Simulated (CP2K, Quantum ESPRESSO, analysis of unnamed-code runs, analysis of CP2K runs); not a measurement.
# Levels of Cl_i (8-fold void) in RbCl (Fm-3m), rung by rung (CP2K), part 2 of 2

Question: at which Fermi levels does Cl_i (8-fold void) in RbCl (Fm-3m) change its charge, and how much of the answer depends on the basis and the functional? The model is a cell of 64 host atoms with 1 Cl put in.

CP2K 2026.2; CP2K Gaussian and plane waves DFT, PBEsol, SR-DZVP basis, GTH potentials; charged supercells in a uniform background, point-charge correction with alignment at far sites; the defect is named by its starting site, which the atom put in leaves on relaxing, at some charges or all; energies and band edges count from a defect-free reference that was run again at each level.

So far. Step 2 (Band edges): The gap at this level is 4.72 eV.

## 3. Relaxing each charge state (continued)

Level of this step: CP2K Gaussian and plane waves DFT, PBEsol, SR-DZVP basis, GTH potentials; relaxation of all atoms of a defect supercell at fixed charge in a uniform background (CP2K).

Energies on the run's own zero. States near gap, by row:

| spin | k | band | energy (eV) | filled by count |
| --- | --- | --- | --- | --- |
| both | 0 | 256 | 0.1234 | 1 |
| both | 0 | 257 | 0.2406 | 1 |
| both | 0 | 258 | 1.123 | 1 |
| both | 0 | 259 | 1.139 | 1 |
| both | 0 | 260 | 1.153 | 1 |
| both | 0 | 261 | 4.601 | 0 |
| both | 0 | 262 | 5.907 | 0 |
| both | 0 | 263 | 5.908 | 0 |
| both | 0 | 264 | 5.943 | 0 |

The states that were run, at the zone centre alone, on 1 thread of Arm Neoverse V2, shared host:

| charge | moment (μB) | outcome | structures computed | largest displacement of a host atom from its site (Å) | lowest empty less highest filled level (eV) |
| --- | --- | --- | --- | --- | --- |
| +1 | 2 | crashed | - | - | - |
| −1 | 0 | converged | 6 | 0.53 | 3.45 |
| 0 | 1 | not converged | - | - | - |
| +1 | 0 | converged | 27 | 0.69 | 1.76 |

Against the host's sites the lattice moves most at charge +1 (0.69 Å); the smallest move among the states is 0.53 Å.

At charge +1 the atom put in ends 1.60 Å from where it was put, so the defect's name tells the start alone.

## 4. Corrections and levels

A charged cell interacts with its images and the background. The point-charge term, screened by the static dielectric constant, takes that out, and the potential far from the defect is aligned with the host's. Chemical potentials: Cl (Cl2 molecule) and Rb (bcc), run alike.

By state, in eV; the first energy still holds the atoms taken out or put in:

| charge | moment (μB) | energy over the host, electrons at the valence top | point-charge term | potential shift at far sites | its spread | correction |
| --- | --- | --- | --- | --- | --- | --- |
| −1 | 0 | -403.725 | 0.286 | 0.076 | 0.019 | 0.210 |
| +1 | 0 | -406.464 | 0.286 | 0.068 | 0.041 | 0.355 |

Potentials at atomic sites for charge −1, some of the atoms; distances and the model charge refer to the site on which the defect was built:

| atom | distance from that site (Å) | potential less the host's (eV) | point-charge model (eV) |
| --- | --- | --- | --- |
| Rb57 | 2.942 | 0.328 | 0.355 |
| Cl53 | 3.384 | 0.556 | 0.243 |
| Cl61 | 5.511 | -0.061 | -0.011 |
| Rb42 | 5.524 | 0.132 | -0.011 |
| Cl15 | 5.536 | -0.066 | -0.012 |
| Cl21 | 5.548 | -0.065 | -0.013 |
| Rb35 | 7.195 | -0.044 | -0.097 |
| Rb9 | 7.216 | -0.047 | -0.097 |
| Cl54 | 7.248 | 0.001 | -0.098 |
| Cl7 | 7.269 | -0.009 | -0.099 |
| Rb1 | 8.585 | -0.070 | -0.140 |

Over the charge states the far sites scatter by a standard deviation of up to 0.04 eV about the model once its mean shift is taken off, which is the uncertainty of the alignment.

Limit set by the element alone; other compounds of these elements are not counted. Chemical potentials from the elements' reference states: Cl 0.00 eV, Rb -4.05 eV. Formation energies (Cl-rich), with the Fermi level at the valence top and at the conduction bottom (gap 4.72 eV):

| charge | at valence top (eV) | at conduction bottom (eV) | correction included (eV) |
| --- | --- | --- | --- |
| +1 | -0.11 | 4.61 | 0.35 |
| −1 | 2.48 | -2.23 | 0.21 |

Fermi level (eV), lowest formation energy (eV) and a bar from the least value:
```
     0.00      -0.11 ###################
     0.43       0.32 ######################
     0.86       0.75 ##########################
     1.29       1.18 ##############################
     1.71       0.77 ##########################
     2.14       0.34 #######################
     2.57      -0.09 ###################
     3.00      -0.52 ###############
     3.43      -0.95 ###########
     3.86      -1.38 ########
     4.29      -1.80 ####
     4.72      -2.23
```

Limit set by the element alone; other compounds of these elements are not counted. Chemical potentials from the elements' reference states: Rb 0.00 eV, Cl -4.05 eV. Formation energies (Rb-rich), with the Fermi level at the valence top and at the conduction bottom (gap 4.72 eV):

| charge | at valence top (eV) | at conduction bottom (eV) | correction included (eV) |
| --- | --- | --- | --- |
| +1 | 3.94 | 8.66 | 0.35 |
| −1 | 6.54 | 1.82 | 0.21 |

(Fermi level (eV), lowest formation energy (eV)): (0.00, 3.94), (0.43, 4.37), (0.86, 4.80), (1.29, 5.23), (1.71, 4.82), (2.14, 4.40), (2.57, 3.96), (3.00, 3.53), (3.43, 3.11), (3.86, 2.68), (4.29, 2.25), (4.72, 1.82)

So at this level: (+1/−1) at 1.30 eV (1.37 without the correction), in a gap of 4.72 eV. Charge 0 was not obtained, so a level that spans it is only the mean of those that it hides. At the zone centre alone a defect band is sampled at one point, which in cells of this size can move these levels by tenths of an eV or more.

## 5. CP2K, HSE06, UZH-DZVP, ADMM, Γ

PBEsol makes the gap too small and spreads bound carriers. HSE06 mixes in exact exchange, which the auxiliary density matrix method (ADMM) makes affordable here, with the basis and potentials made for hybrids (UZH-DZVP); a short PBE run supplies the starting orbitals and screens the integrals. The structures are kept, so only the electrons respond.

Contents of defect.inp:

```
&GLOBAL
  PROJECT defect
  RUN_TYPE ENERGY
  PRINT_LEVEL LOW
&END GLOBAL
&FORCE_EVAL
  METHOD QS
  &DFT
    BASIS_SET_FILE_NAME BASIS_MOLOPT_UZH
    BASIS_SET_FILE_NAME BASIS_ADMM_UZH
    POTENTIAL_FILE_NAME POTENTIAL_UZH
    CHARGE -1
    &AUXILIARY_DENSITY_MATRIX_METHOD
      ADMM_TYPE ADMM2
      EXCH_CORRECTION_FUNC PBEX
    &END AUXILIARY_DENSITY_MATRIX_METHOD
    WFN_RESTART_FILE_NAME start-RESTART.wfn
    &MGRID
      CUTOFF 500
      REL_CUTOFF 45
      NGRIDS 5
    &END MGRID
    &QS
      METHOD GPW
      MIN_PAIR_LIST_RADIUS -1
      EPS_DEFAULT 1.0E-10
    &END QS
    &SCF
      SCF_GUESS RESTART
      EPS_SCF 1.0E-6
      MAX_SCF 16
      &OT ON
        MINIMIZER DIIS
        PRECONDITIONER FULL_SINGLE_INVERSE
        ENERGY_GAP 0.001
      &END OT
      &OUTER_SCF ON
        EPS_SCF 1.0E-6
        MAX_SCF 12
      &END OUTER_SCF
    &END SCF
    &XC
      &XC_FUNCTIONAL
        &HYB_GGA_XC_HSE06
        &END HYB_GGA_XC_HSE06
      &END XC_FUNCTIONAL
      &HF
        FRACTION 0.25
        &SCREENING
          EPS_SCHWARZ 1.0E-6
          SCREEN_ON_INITIAL_P T
        &END SCREENING
        &MEMORY
          MAX_MEMORY 1265
        &END MEMORY
        &INTERACTION_POTENTIAL
          POTENTIAL_TYPE SHORTRANGE
          OMEGA 0.11
        &END INTERACTION_POTENTIAL
      &END HF
    &END XC
    &PRINT
      &MULLIKEN ON
        &EACH
          QS_SCF 0
          GEO_OPT 0
          CELL_OPT 0
          MD 0
        &END EACH
        ADD_LAST NUMERIC
      &END MULLIKEN
      &MO_CUBES ON
        NHOMO 8
        NLUMO 5
        WRITE_CUBE F
        &EACH
          QS_SCF 0
          GEO_OPT 0
          CELL_OPT 0
          MD 0
        &END EACH
        ADD_LAST NUMERIC
      &END MO_CUBES
      &E_DENSITY_CUBE ON
        STRIDE 2 2 2
        &EACH
          QS_SCF 0
          GEO_OPT 0
          CELL_OPT 0
          MD 0
        &END EACH
        ADD_LAST NUMERIC
      &END E_DENSITY_CUBE
      &V_HARTREE_CUBE ON
        STRIDE 2 2 2
        &EACH
          QS_SCF 0
          GEO_OPT 0
          CELL_OPT 0
          MD 0
        &END EACH
        ADD_LAST NUMERIC
      &END V_HARTREE_CUBE
    &END PRINT
  &END DFT
  &SUBSYS
    &CELL
      A 13.2348292000 0.0000000000 0.0000000000
      B 0.0000000000 13.2348292000 0.0000000000
      C 0.0000000000 0.0000000000 13.2348292000
      PERIODIC XYZ
    &END CELL
    &COORD
      Rb  0.0115080000 0.0216580000 0.0146580000
      Rb  -0.0455890000 3.3171470000 3.3197720000
[... 9 atom lines left out ...]
      Rb  3.2655540000 3.2692890000 6.6622630000
[... 6 atom lines left out ...]
      Rb  3.2498660000 6.6641850000 3.2549040000
[... 11 atom lines left out ...]
      Cl  3.0107550000 6.8983190000 6.8876930000
[... 2 atom lines left out ...]
      Rb  6.6888200000 3.2466660000 3.2434200000
[... 22 atom lines left out ...]
      Rb  6.6677910000 6.6725560000 6.6714200000
[... 7 atom lines left out ...]
      Cl  4.9859240000 4.9630280000 4.9437000000
    &END COORD
    &KIND Rb
      BASIS_SET DZVP-MOLOPT-PBE0-GTH-q9
      POTENTIAL GTH-PBE0-q9
      BASIS_SET AUX_FIT admm-dz-q9
    &END KIND
    &KIND Cl
      BASIS_SET DZVP-MOLOPT-PBE0-GTH-q7
      POTENTIAL GTH-PBE0-q7
      BASIS_SET AUX_FIT admm-dz-q7
    &END KIND
    &PRINT
      &ATOMIC_COORDINATES ON
      &END ATOMIC_COORDINATES
      &CELL ON
      &END CELL
    &END PRINT
  &END SUBSYS
  &PRINT
    &FORCES ON
    &END FORCES
  &END PRINT
&END FORCE_EVAL
```

Contents of start.inp:

```
&GLOBAL
  PROJECT start
  RUN_TYPE ENERGY
  PRINT_LEVEL LOW
&END GLOBAL
&FORCE_EVAL
  METHOD QS
  &DFT
    BASIS_SET_FILE_NAME BASIS_MOLOPT_UZH
    BASIS_SET_FILE_NAME BASIS_ADMM_UZH
    POTENTIAL_FILE_NAME POTENTIAL_UZH
    CHARGE -1
    &MGRID
      CUTOFF 500
      REL_CUTOFF 45
      NGRIDS 5
    &END MGRID
    &QS
      METHOD GPW
      EPS_DEFAULT 1.0E-10
    &END QS
    &SCF
      SCF_GUESS ATOMIC
      EPS_SCF 1.0E-4
      MAX_SCF 16
      &OT ON
        MINIMIZER DIIS
        PRECONDITIONER FULL_ALL
        ENERGY_GAP 0.001
      &END OT
      &OUTER_SCF ON
        EPS_SCF 1.0E-4
        MAX_SCF 12
      &END OUTER_SCF
    &END SCF
    &XC
      &XC_FUNCTIONAL PBE
      &END XC_FUNCTIONAL
    &END XC
    &PRINT
      &MULLIKEN ON
        &EACH
          QS_SCF 0
          GEO_OPT 0
          CELL_OPT 0
          MD 0
        &END EACH
        ADD_LAST NUMERIC
      &END MULLIKEN
      &MO_CUBES ON
        NHOMO 8
        NLUMO 5
        WRITE_CUBE F
        &EACH
          QS_SCF 0
          GEO_OPT 0
          CELL_OPT 0
          MD 0
        &END EACH
        ADD_LAST NUMERIC
      &END MO_CUBES
    &END PRINT
  &END DFT
  &SUBSYS
    &CELL
      A 13.2348292000 0.0000000000 0.0000000000
      B 0.0000000000 13.2348292000 0.0000000000
      C 0.0000000000 0.0000000000 13.2348292000
      PERIODIC XYZ
    &END CELL
    &COORD
      Rb  0.0115080000 0.0216580000 0.0146580000
      Rb  -0.0455890000 3.3171470000 3.3197720000
[... 9 atom lines left out ...]
      Rb  3.2655540000 3.2692890000 6.6622630000
[... 6 atom lines left out ...]
      Rb  3.2498660000 6.6641850000 3.2549040000
[... 11 atom lines left out ...]
      Cl  3.0107550000 6.8983190000 6.8876930000
[... 2 atom lines left out ...]
      Rb  6.6888200000 3.2466660000 3.2434200000
[... 22 atom lines left out ...]
      Rb  6.6677910000 6.6725560000 6.6714200000
[... 7 atom lines left out ...]
      Cl  4.9859240000 4.9630280000 4.9437000000
    &END COORD
    &KIND Rb
      BASIS_SET DZVP-MOLOPT-PBE0-GTH-q9
      POTENTIAL GTH-PBE0-q9
    &END KIND
    &KIND Cl
      BASIS_SET DZVP-MOLOPT-PBE0-GTH-q7
      POTENTIAL GTH-PBE0-q7
    &END KIND
    &PRINT
      &ATOMIC_COORDINATES ON
      &END ATOMIC_COORDINATES
      &CELL ON
      &END CELL
    &END PRINT
  &END SUBSYS
  &PRINT
    &FORCES ON
    &END FORCES
  &END PRINT
&END FORCE_EVAL
```

Run with:

```
> OMP_NUM_THREADS=1 cp2k.psmp -i start.inp -o start.out
> OMP_NUM_THREADS=1 cp2k.psmp -i defect.inp -o defect.out
```

Numbers of over 12 decimals in the logs are rounded to 6 here.

The log of the run:

```text
CP2K| version string:                                       CP2K version 2026.2
 CP2K| Input file name                                                defect.inp

[...]
GLOBAL| Basis set file name                                    BASIS_MOLOPT_UZH
 GLOBAL| Potential file name                                       POTENTIAL_UZH
[...]
GLOBAL| Project name                                                     defect
 GLOBAL| Run type                                                         ENERGY
[...]
GLOBAL| Total number of message passing processes                             1
 GLOBAL| Number of threads for this process                                    1
[...]
CELL| Volume [angstrom^3]:                                          2318.221999
 CELL| Vector a [angstrom]:      13.235     0.000     0.000   |a| =    13.234829
 CELL| Vector b [angstrom]:       0.000    13.235     0.000   |b| =    13.234829
 CELL| Vector c [angstrom]:       0.000     0.000    13.235   |c| =    13.234829
 CELL| Angle (b,c), alpha [degree]:                                    90.000000
 CELL| Angle (a,c), beta  [degree]:                                    90.000000
 CELL| Angle (a,b), gamma [degree]:                                    90.000000
 CELL| Numerically orthorhombic:                                             YES
 CELL| Periodicity                                                           XYZ

[...]
TOTAL NUMBERS AND MAXIMUM NUMBERS

  Total number of            - Atomic kinds:                                   2
                             - Atoms:                                         65
                             - Shell sets:                                    65
[...]
Hartree-Fock Exchange energy:                               -42.384391

  Total energy:                                             -1269.646060

  outer SCF iter =    1 RMS gradient =   0.71E-06 energy =      -1269.6460602519
  outer SCF loop converged in   1 iterations or    9 steps

 The electron density is written in Cube    file format to the file:

 defect-ELECTRON_DENSITY-1_0.cube

 !-----------------------------------------------------------------------------!
                     Mulliken Population Analysis

 #  Atom  Element  Kind  Atomic population                           Net charge
       1     Rb       1          8.267940                              0.732060
       2     Rb       1          8.295368                              0.704632
       3     Rb       1          8.294267                              0.705733
[...]
64     Cl       2          7.732775                             -0.732775
      65     Cl       2          7.621663                             -0.621663
 # Total charge                            520.000000                 -1.000000

 !-----------------------------------------------------------------------------!

  Eigenvalues of the occupied subspace spin            1
 ---------------------------------------------
      -0.98420578     -0.98410239     -0.98406865     -0.98401875
      -0.98299022     -0.98291110     -0.98284751     -0.98278437
      -0.98276115     -0.98274575     -0.98270461     -0.98266663
[...]
-0.02589015      0.00911586      0.00970311      0.01023703
 Fermi Energy [eV] :    0.278564

  Using OT eigensolver for additional unoccupied orbitals spin            1
  Lowest Eigenvalues of the unoccupied subspace spin            1
 -----------------------------------------------------
 OT| Eigensolver reached convergence in 139 iterations
       0.18937403      0.22489332      0.22491740      0.22853448
       0.23965520

 HOMO - LUMO gap [eV] :    4.874566

 ENERGY| Total FORCE_EVAL ( QS ) energy [hartree]          -1269.646060
```

Hardware: 1 thread of Arm Neoverse V2, shared host.

By state, in eV; the first energy still holds the atoms taken out or put in:

| charge | moment (μB) | energy over the host, electrons at the valence top | point-charge term | potential shift at far sites | its spread | correction |
| --- | --- | --- | --- | --- | --- | --- |
| −1 | 0 | -404.118 | 0.286 | 0.067 | 0.020 | 0.220 |
| +1 | 0 | -408.114 | 0.286 | 0.075 | 0.042 | 0.362 |

Against the first level the gap goes from 4.72 to 6.25 eV, and the level that moves most, (+1/−1), from 1.30 to 1.93 eV; counted from the conduction bottom it moves by 0.90 eV, so it follows the valence band more closely, by this count alone (no common zero is set between the two levels of method).

## 6. Side by side

Gap and levels in eV, each above its own valence top:

| level of method | gap | (+1/−1) | runs |
| --- | --- | --- | --- |
| CP2K, PBEsol, SR-DZVP, Γ | 4.72 | 1.30 | relaxations |
| CP2K, HSE06, UZH-DZVP, ADMM, Γ | 6.25 | 1.93 | single points |

Formation energies in eV with the Fermi level at the valence top and the elements as references, each run at its own level:

| level of method | +1 | −1 |
| --- | --- | --- |
| CP2K, PBEsol, SR-DZVP, Γ | -0.11 | 2.48 |
| CP2K, HSE06, UZH-DZVP, ADMM, Γ | -0.35 | 3.50 |

## 7. Summary of results

| Quantity | Value |
| --- | --- |
| gap of the host (CP2K, PBEsol) | 4.72 eV |
| gap with HSE06 | 6.25 eV |
| level (plus 1/minus 1), CP2K, PBEsol, SR-DZVP, Γ | 1.30 eV above the valence top |
| level (plus 1/minus 1), CP2K, HSE06, UZH-DZVP, ADMM, Γ | 1.93 eV above the valence top |

At the level trusted most (CP2K, HSE06, UZH-DZVP, ADMM, Γ) the charge changes at 1.93 eV (+1/−1) above the valence top, in a gap of 6.25 eV. Charge 0 was not obtained at that level, so a level that spans it is only the mean of the two that it hides, and no sign that this charge is unstable. HSE06, with its own basis and potentials, opens the gap by 1.53 eV, and the levels move by 0.63 eV against the valence top; a relaxation under the hybrid, not done here, would move them further. CP2K warns that the screened exchange reaches further than half the cell and that total energies may suffer; neither this nor the small auxiliary basis was tested against a larger cell or plane waves, so the hybrid's gap and levels are rough. Not obtained: charge +1 with moment 2 μB (crashed) and charge 0 with moment 1 μB (not converged). The formation energy turns negative for some Fermi levels (Cl-rich), which would push the Fermi level away from there. Only the charges −1 and +1 were placed; others may be stable too. With its standard share of exact exchange, a screened hybrid still makes the gap of so wide-gap an insulator too small, which bears on the distance of the levels from both edges. Keep in mind: sampling at the zone centre alone can move energies of charged and open-shell states by tenths of an eV or more in cells of this size; where a gas molecule sets a chemical potential or the host's formation energy, its binding is uncorrected.

[Logs are printed without paths, hosts, clocks, repeated set-up lines and the standing remarks that a program may print on its own settings, such as how far it seeks lower states.]

[Hosts, paths, dates, database ids (printed as entryN), source tags and the programs' standing remarks are cut or masked in the printed files.]

[For some hosts the program warned that the k-mesh of the response run may be too coarse for force constants and the static dielectric constant; such warnings are not shown here.]

[Charge tables in the logs are Mulliken or Hirshfeld populations, whose sizes and signs can differ; where basis functions stand at a vacancy, SIESTA counts their charge against the missing atom's valence.]

[In relaxation paths of CP2K, step 0 can be the structure after the first move, since the trajectory file begins there, and the last row can be the final structure solved once more.]

[This study's Quantum ESPRESSO runs used version 7.5.]
